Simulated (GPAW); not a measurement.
**How BaZrO3 absorbs and reflects light**

Wanted: where BaZrO3 starts to absorb, how strongly, and its refractive index.

Main program and level: GPAW 26.7.0; DFT, PBE, plane-wave PAW (GPAW data sets), scalar-relativistic, RPA, optical limit.

### 1. Set-up

It takes space group Pm-3m (No. 221, cubic). Conventional cell: a = 4.191 Å, b = 4.191 Å, c = 4.191 Å, α = 90.00°, β = 90.00°, γ = 90.00°. Ba has 12 O at 2.96 Å nearest. Zr has 6 O at 2.10 Å nearest. Nearest to O lie 2 Zr at 2.10 Å and 4 Ba at 2.96 Å. Farther neighbours and most contacts between anions are not listed.

### 2. Ground state

First the ground state: is it a metal or has it a gap?

This step: DFT, PBE, plane-wave PAW (GPAW data sets), scalar-relativistic, ground state (GPAW 26.7.0).

gs.py

```python
from ase import Atoms
from ase.dft.bandgap import bandgap
from gpaw import GPAW, PW, FermiDirac

atoms = Atoms(['Ba', 'Zr', 'O', 'O', 'O'],
              cell=[[4.191340000000, 0.000000000000, 0.000000000000],
                    [0.000000000000, 4.191340000000, 0.000000000000],
                    [0.000000000000, 0.000000000000, 4.191340000000]],
              scaled_positions=[[0.000000000000, 0.000000000000, 0.000000000000],
                                [0.500000000000, 0.500000000000, 0.500000000000],
                                [0.500000000000, 0.500000000000, 0.000000000000],
                                [0.500000000000, 0.000000000000, 0.500000000000],
                                [0.000000000000, 0.500000000000, 0.500000000000]],
              pbc=[True, True, True])
atoms.calc = GPAW(mode=PW(500), xc='PBE', kpts={'size': (5, 5, 5), 'gamma': True},
                  occupations=FermiDirac(0.05), maxiter=150, txt='gs.txt')
print('energy (eV)', atoms.get_potential_energy())
print('Fermi level (eV)', atoms.calc.get_fermi_level())
print('valence electrons', atoms.calc.get_number_of_electrons())
print('gap (eV)', bandgap(atoms.calc, output=None)[0])
print('direct gap (eV)', bandgap(atoms.calc, direct=True, output=None)[0])
atoms.calc.write('gs.gpw')
```

Command:

```sh
OMP_NUM_THREADS=1 python gs.py
```

Numbers of over 12 decimals in the logs are rounded to 6 here.

What it wrote:

```text
__  _  _
 | _ |_)|_||  |
 |__||  | ||/\| - 26.7.0

Versions:
  Python: 3.12.14
  ASE:    3.29.0
  Numpy:  2.5.5
  Scipy:  1.18.1
  Libxc:  7.0.0

Input parameters:
  mode=PW(ecut=500.0),
  kpts=MonkhorstPack(size=(5, 5, 5), gamma=True),
  maxiter=150,
  occupations=Occupations(name='fermi-dirac', width=0.05, fixmagmom=False),
  xc=XC(name='PBE')

Diagonalizing LCAO Hamiltonian
Converting LCAO to pw mode
    .---------.
   /|         |
  / |         |
 *  |         |
 | O|  Zr     |
 |  .---------.
 | /  OO     /
 |/         /
 Ba--------*

Atoms  # Å, Bohr magnetons
|   | symbol |        x |        y |        z |    initial magnetic moments |
| 0 |     Ba | 0.000000 | 0.000000 | 0.000000 | ( 0.0000,  0.0000,  0.0000) |
| 1 |     Zr | 2.095670 | 2.095670 | 2.095670 | ( 0.0000,  0.0000,  0.0000) |
| 2 |      O | 2.095670 | 2.095670 | 0.000000 | ( 0.0000,  0.0000,  0.0000) |
| 3 |      O | 2.095670 | 0.000000 | 2.095670 | ( 0.0000,  0.0000,  0.0000) |
| 4 |      O | 0.000000 | 2.095670 | 2.095670 | ( 0.0000,  0.0000,  0.0000) |

Unit cell  # Å
| periodic |        x |        y |        z |  lengths |    angles |
|      yes | 4.191340 | 0.000000 | 0.000000 | 4.191340 | 90.000000 |
|      yes | 0.000000 | 4.191340 | 0.000000 | 4.191340 | 90.000000 |
|      yes | 0.000000 | 0.000000 | 4.191340 | 4.191340 | 90.000000 |

Number of symmetries: 48
Symmetry operations  # r_c * U_cc + t_c -> r_c
|    | kind |            matrix            |
|  0 |  E   |  1, 0, 0,  0, 1, 0,  0, 0, 1 |
|  1 |  σ   |  1, 0, 0,  0, 1, 0,  0, 0,-1 |
|  2 |  σ   |  1, 0, 0,  0, 0, 1,  0, 1, 0 |
|  3 |  C4  |  1, 0, 0,  0, 0, 1,  0,-1, 0 |
|  4 |  C4  |  1, 0, 0,  0, 0,-1,  0, 1, 0 |
|  5 |  σ   |  1, 0, 0,  0, 0,-1,  0,-1, 0 |
|  6 |  σ   |  1, 0, 0,  0,-1, 0,  0, 0, 1 |
|  7 |  C2  |  1, 0, 0,  0,-1, 0,  0, 0,-1 |
|  8 |  σ   |  0, 1, 0,  1, 0, 0,  0, 0, 1 |
|  9 |  C2  |  0, 1, 0,  1, 0, 0,  0, 0,-1 |
| 10 |  C3  |  0, 1, 0,  0, 0, 1,  1, 0, 0 |
| 11 |  S6  |  0, 1, 0,  0, 0, 1, -1, 0, 0 |
| 12 |  S6  |  0, 1, 0,  0, 0,-1,  1, 0, 0 |
| 13 |  C3  |  0, 1, 0,  0, 0,-1, -1, 0, 0 |
| 14 |  C4  |  0, 1, 0, -1, 0, 0,  0, 0, 1 |
| 15 |  S4  |  0, 1, 0, -1, 0, 0,  0, 0,-1 |
| 16 |  C3  |  0, 0, 1,  1, 0, 0,  0, 1, 0 |
| 17 |  S6  |  0, 0, 1,  1, 0, 0,  0,-1, 0 |
| 18 |  σ   |  0, 0, 1,  0, 1, 0,  1, 0, 0 |
| 19 |  C4  |  0, 0, 1,  0, 1, 0, -1, 0, 0 |
| 20 |  C2  |  0, 0, 1,  0,-1, 0,  1, 0, 0 |
| 21 |  S4  |  0, 0, 1,  0,-1, 0, -1, 0, 0 |
| 22 |  S6  |  0, 0, 1, -1, 0, 0,  0, 1, 0 |
| 23 |  C3  |  0, 0, 1, -1, 0, 0,  0,-1, 0 |
| 24 |  S6  |  0, 0,-1,  1, 0, 0,  0, 1, 0 |
| 25 |  C3  |  0, 0,-1,  1, 0, 0,  0,-1, 0 |
| 26 |  C4  |  0, 0,-1,  0, 1, 0,  1, 0, 0 |
| 27 |  σ   |  0, 0,-1,  0, 1, 0, -1, 0, 0 |
| 28 |  S4  |  0, 0,-1,  0,-1, 0,  1, 0, 0 |
| 29 |  C2  |  0, 0,-1,  0,-1, 0, -1, 0, 0 |
| 30 |  C3  |  0, 0,-1, -1, 0, 0,  0, 1, 0 |
| 31 |  S6  |  0, 0,-1, -1, 0, 0,  0,-1, 0 |
| 32 |  C4  |  0,-1, 0,  1, 0, 0,  0, 0, 1 |
| 33 |  S4  |  0,-1, 0,  1, 0, 0,  0, 0,-1 |
| 34 |  S6  |  0,-1, 0,  0, 0, 1,  1, 0, 0 |
| 35 |  C3  |  0,-1, 0,  0, 0, 1, -1, 0, 0 |
| 36 |  C3  |  0,-1, 0,  0, 0,-1,  1, 0, 0 |
| 37 |  S6  |  0,-1, 0,  0, 0,-1, -1, 0, 0 |
| 38 |  σ   |  0,-1, 0, -1, 0, 0,  0, 0, 1 |
| 39 |  C2  |  0,-1, 0, -1, 0, 0,  0, 0,-1 |
| 40 |  σ   | -1, 0, 0,  0, 1, 0,  0, 0, 1 |
| 41 |  C2  | -1, 0, 0,  0, 1, 0,  0, 0,-1 |
| 42 |  C2  | -1, 0, 0,  0, 0, 1,  0, 1, 0 |
| 43 |  S4  | -1, 0, 0,  0, 0, 1,  0,-1, 0 |
| 44 |  S4  | -1, 0, 0,  0, 0,-1,  0, 1, 0 |
| 45 |  C2  | -1, 0, 0,  0, 0,-1,  0,-1, 0 |
| 46 |  C2  | -1, 0, 0,  0,-1, 0,  0, 0, 1 |
| 47 |  i   | -1, 0, 0,  0,-1, 0,  0, 0,-1 |

BZ-sampling:
  Number of BZ points: 125
  Number of IBZ points: 10

  Monkhorst-Pack size: [5, 5, 5]
  Monkhorst-Pack shift: [0, 0, 0]

K-points  # in reciprocal-cell coordinates
|   |                                coordinates |     weight |
| 0 | (  0.00000000,   0.00000000,   0.00000000) | 0.00800000 |
| 1 | (  0.20000000,   0.00000000,   0.00000000) | 0.04800000 |
| 2 | (  0.20000000,   0.20000000,   0.00000000) | 0.09600000 |
| 3 | (  0.20000000,   0.20000000,   0.20000000) | 0.06400000 |
| 4 | (  0.40000000,   0.00000000,   0.00000000) | 0.04800000 |
| 5 | (  0.40000000,   0.20000000,   0.00000000) | 0.19200000 |
| 6 | (  0.40000000,   0.20000000,   0.20000000) | 0.19200000 |
| 7 | (  0.40000000,   0.40000000,   0.00000000) | 0.09600000 |
| 8 | (  0.40000000,   0.40000000,   0.20000000) | 0.19200000 |
| 9 | (  0.40000000,   0.40000000,   0.40000000) | 0.06400000 |

Plane wave coefficients: 1887
Cutoff: 500.0 eV

Spin-components: 1 (collinear spins)
Bands:           28
Projectors:      27
Spin-degeneracy: 2
Datatype:        complex128

Parallelization:
  kpt:    1
  domain: 1
  band:   1

Density:
  Valence electrons: 40.0
  Components: 1
  Grid points: [24 24 24]
  Charge: 0.0  # |e|

Potential:
  Grid points: [24 24 24]

species:
  Ba:
    name:    Barium
    id:
    Z:       56.0
    valence: 10
    core:    46
    charge:  0.0  # [|e|]
    compensation charges:
      type: gauss
      rc: 0.37  # [Å]
      lmax: 2
    cutoffs:
      filter: 2.06  # [Å]
      core: 2.33  # [Å]
    projectors
    | kind |    occ | energy [eV] | rcut [Å] |
    |   5s |  2.000 |     -33.644 |    1.164 |
    |   6s |  2.000 |      -3.229 |    1.164 |
    |   5p |  6.000 |     -18.744 |    1.164 |
    |    p |        |       0.000 |    1.164 |
    |    d |        |       0.000 |    1.164 |
    |    d |        |      27.211 |    1.164 |

    Using partial waves for Ba as LCAO basis

  Zr:
    name:    Zirconium
    id:
    Z:       40.0
    valence: 12
    core:    28
    charge:  0.0  # [|e|]
    compensation charges:
      type: gauss
      rc: 0.40  # [Å]
      lmax: 2
    cutoffs:
      filter: 2.39  # [Å]
      core: 1.59  # [Å]
    projectors
    | kind |    occ | energy [eV] | rcut [Å] |
    |   4s |  2.000 |     -54.478 |    1.323 |
    |   5s |  2.000 |      -4.438 |    1.323 |
    |   4p |  6.000 |     -32.467 |    1.334 |
    |   5p |  0.000 |      -1.470 |    1.334 |
    |   4d |  2.000 |      -3.600 |    1.244 |
    |    d |        |      23.611 |    1.244 |

    Using partial waves for Zr as LCAO basis

  O:
    name:    Oxygen
    id:
    Z:       8.0
    valence: 6
    core:    2
    charge:  0.0  # [|e|]
    compensation charges:
      type: gauss
      rc: 0.21  # [Å]
      lmax: 2
    cutoffs:
      filter: 1.17  # [Å]
      core: 0.83  # [Å]
    projectors
    | kind |    occ | energy [eV] | rcut [Å] |
    |   2s |  2.000 |     -23.961 |    0.688 |
    |   2p |  4.000 |      -9.029 |    0.598 |
    |    s |        |       3.251 |    0.688 |
    |    p |        |      18.182 |    0.598 |
    |    d |        |       0.000 |    0.619 |

    Using partial waves for O as LCAO basis

Reference energy: -325293.970650  # eV

eigensolver:
  PPCG
  Converge bands: occupied
  niter=2

density mixing:
  MSR1-Mixer
  Pratt-step length: 0.05
  Maximum mixing coefficient: 0.75
  Old densities: 10
  SVD Regularization: 0.005
  Good broyden scale: 1.0
  Trust region scale: 1.0
  Backstep threshold: 4.0
  History deletion threshold: 6.0
  Fourier metric: weight=20.0, sigma=0.015

occupation numbers:
  Fermi-Dirac:
    width: 0.0500  # eV

poisson solver:
  ecut: 4000.0  # eV

xc functional:
  name: PBE with 2 nearest neighbor stencil

convergence criteria:
- Maximum [total energy] change in last 3 cyles: 0.0005 eV / valence electron
- Maximum integral of absolute [dens]ity change: 0.0001 electrons / valence electron
- Maximum integral of absolute [eigenst]ate change: 4e-08 eV^2 / valence electron
maximum number of iterations: 150

SCF iterations
|iter     |      energy | eigst |  dens |
|iter:   1||  -44.427827 | +0.10 |       |
|iter:   2||  -43.138445 | -1.39 | -0.88 |
|iter:   3||  -40.081797 | -0.32 | -0.94 |
|iter:   4||  -40.069622 | -1.97 | -1.50 |
|iter:   5||  -40.078224c| -2.81 | -1.72 |
|iter:   6||  -40.079228c| -4.20 | -2.56 |
|iter:   7||  -40.079353c| -5.27 | -3.07 |
|iter:   8||  -40.079362c| -6.30 | -3.67 |
|iter:   9||  -40.079362c| -7.79c| -4.63c|

Converged in 9 steps
SCF loop duration: 10.121 s (1.125 s/step)
Energy contributions relative to reference atoms: (reference = -325293.970650)

Energy contributions:
  Kinetic:          36.648739
  Coulomb:         -37.796806
  Zero:              0.187636
  External:          0.000000
  Xc:              -39.118931
  Entropy:          -0.000000
  Spinorbit:         0.000000
  ----------------------------
  Free energy:     -40.079362
  Extrapolated:    -40.079362

dipole moment: (-37.144108, -37.144108, -37.144108)  # |e|*Ang

Fermi level: 8.201
Eigenvalues  # (at kpt = [0.000, 0.000, 0.000])
| band index |      eig [eV] | occ [0-2] |
|          0 |       -39.807 |     2.000 |
|        ... |               |           |
|         12 |         5.779 |     2.000 |
|         13 |         5.779 |     2.000 |
|         14 |         6.234 |     2.000 |
|         15 |         6.234 |     2.000 |
|         16 |         6.234 |     2.000 |
|         17 |         7.019 |     2.000 |
|         18 |         7.019 |     2.000 |
|         19 |         7.019 |     2.000 |
|         20 |        10.423 |     0.000 |
|         21 |        10.423 |     0.000 |
|         22 |        10.423 |     0.000 |
|         23 |        11.907 |     0.000 |
|         24 |        11.907 |     0.000 |
|         25 |        13.143 |     0.000 |
|         26 |        14.652 |     0.000 |
|         27 |        14.652 |     0.000 |

Gap: 3.306 eV
Transition (v -> c):
  (s=0, k=9, n=19, [0.40, 0.40, 0.40]) -> (s=0, k=0, n=20, [0.00, 0.00, 0.00])
Direct/indirect transitions are different
Direct gap: 3.404 eV
Transition at: (s=0, k=0, n=19, [0.00, 0.00, 0.00])

--- standard output ---
energy (eV) -40.079362
Fermi level (eV) 8.201034
valence electrons 40.0
gap (eV) 3.306221
direct gap (eV) 3.404488
```

The job ended after 12 s (1 thread of Arm Neoverse V1, shared host; peak memory 0.16 GiB).

Read-outs, printed or worked out from the files:

```
energy                 : -40.08 eV
Fermi energy           : 8.201 eV
gap on the k-mesh      : 3.306 eV
direct gap on the mesh : 3.404 eV
electrons              : 40
```

There is a gap, 3.31 eV on this mesh (points off the mesh can give less), so no carriers' term is needed.

### 3. Bands for the response

At the fixed density, many empty bands are solved on the mesh of the response, since the spectrum sums over them.

This step: DFT, PBE, plane-wave PAW (GPAW data sets), scalar-relativistic, bands at fixed density (GPAW 26.7.0).

nscf.py

```python
from ase.dft.bandgap import bandgap
from gpaw import GPAW, FermiDirac

calc = GPAW('gs.gpw').fixed_density(kpts={'size': (8, 8, 8), 'gamma': True}, nbands=52, convergence={'bands': 46},
                                    occupations=FermiDirac(0.001), txt='nscf.txt')
print('gap (eV)', bandgap(calc, output=None)[0])
print('direct gap (eV)', bandgap(calc, direct=True, output=None)[0])
print('top band over the Fermi level (eV)', min(calc.get_eigenvalues(kpt=k)[45] for k in range(len(calc.get_ibz_k_points()))) - calc.get_fermi_level())
calc.write('full.gpw', mode='all')
```

Command:

```sh
OMP_NUM_THREADS=1 python nscf.py
```

What it wrote:

```text
Diagonalizing LCAO Hamiltonian
Converting LCAO to pw mode
convergence criteria:
- Maximum integral of absolute [eigenst]ate change: 4e-08 eV^2 / valence electron
maximum number of iterations: 150

SCF iterations
|iter     |      energy | eigst |  dens |
|iter:   1||             | +3.10 |       |
|iter:   2||             | +1.96 |       |
|iter:   3||             | +1.02 |       |
|iter:   4||             | -0.11 |       |
|iter:   5||             | -1.03 |       |
|iter:   6||             | -2.12 |       |
|iter:   7||             | -3.04 |       |
|iter:   8||             | -4.12 |       |
|iter:   9||             | -5.03 |       |
|iter:  10||             | -6.01 |       |
|iter:  11||             | -6.70 |       |
|iter:  12||             | -7.34 |       |
|iter:  13||             | -7.82c|       |
SCF steps: 13
  __  _  _
 | _ |_)|_||  |
 |__||  | ||/\| - 26.7.0

Versions:
  Python: 3.12.14
  ASE:    3.29.0
  Numpy:  2.5.5
  Scipy:  1.18.1
  Libxc:  7.0.0

Input parameters:
  mode=PW(ecut=500.0),
  convergence={'bands': 46},
  gpts=array([24, 24, 24]),
  kpts=MonkhorstPack(size=(8, 8, 8), gamma=True),
  maxiter=150,
  nbands=52,
  occupations=Occupations(name='fermi-dirac', width=0.001, fixmagmom=False),
  parallel={},
  xc=XC(name='PBE')

--- standard output ---
gap (eV) 3.198991
direct gap (eV) 3.404488
top band over the Fermi level (eV) 21.043128
```

It took 78 s on 1 thread; peak memory 0.24 GiB.

This step gave:

```
gap on the k-mesh : 3.199 eV
```

[end of part 1 of 2]

[Machine, clock and banner lines and Python warnings are left out of the logs.]

[Logs are printed without paths, hosts, clocks, repeated set-up lines and the standing remarks that a program may print on its own settings, such as how far it seeks lower states.]

[Hosts, paths, dates, database ids (printed as entryN), source tags and the programs' standing remarks are cut or masked in the printed files.]
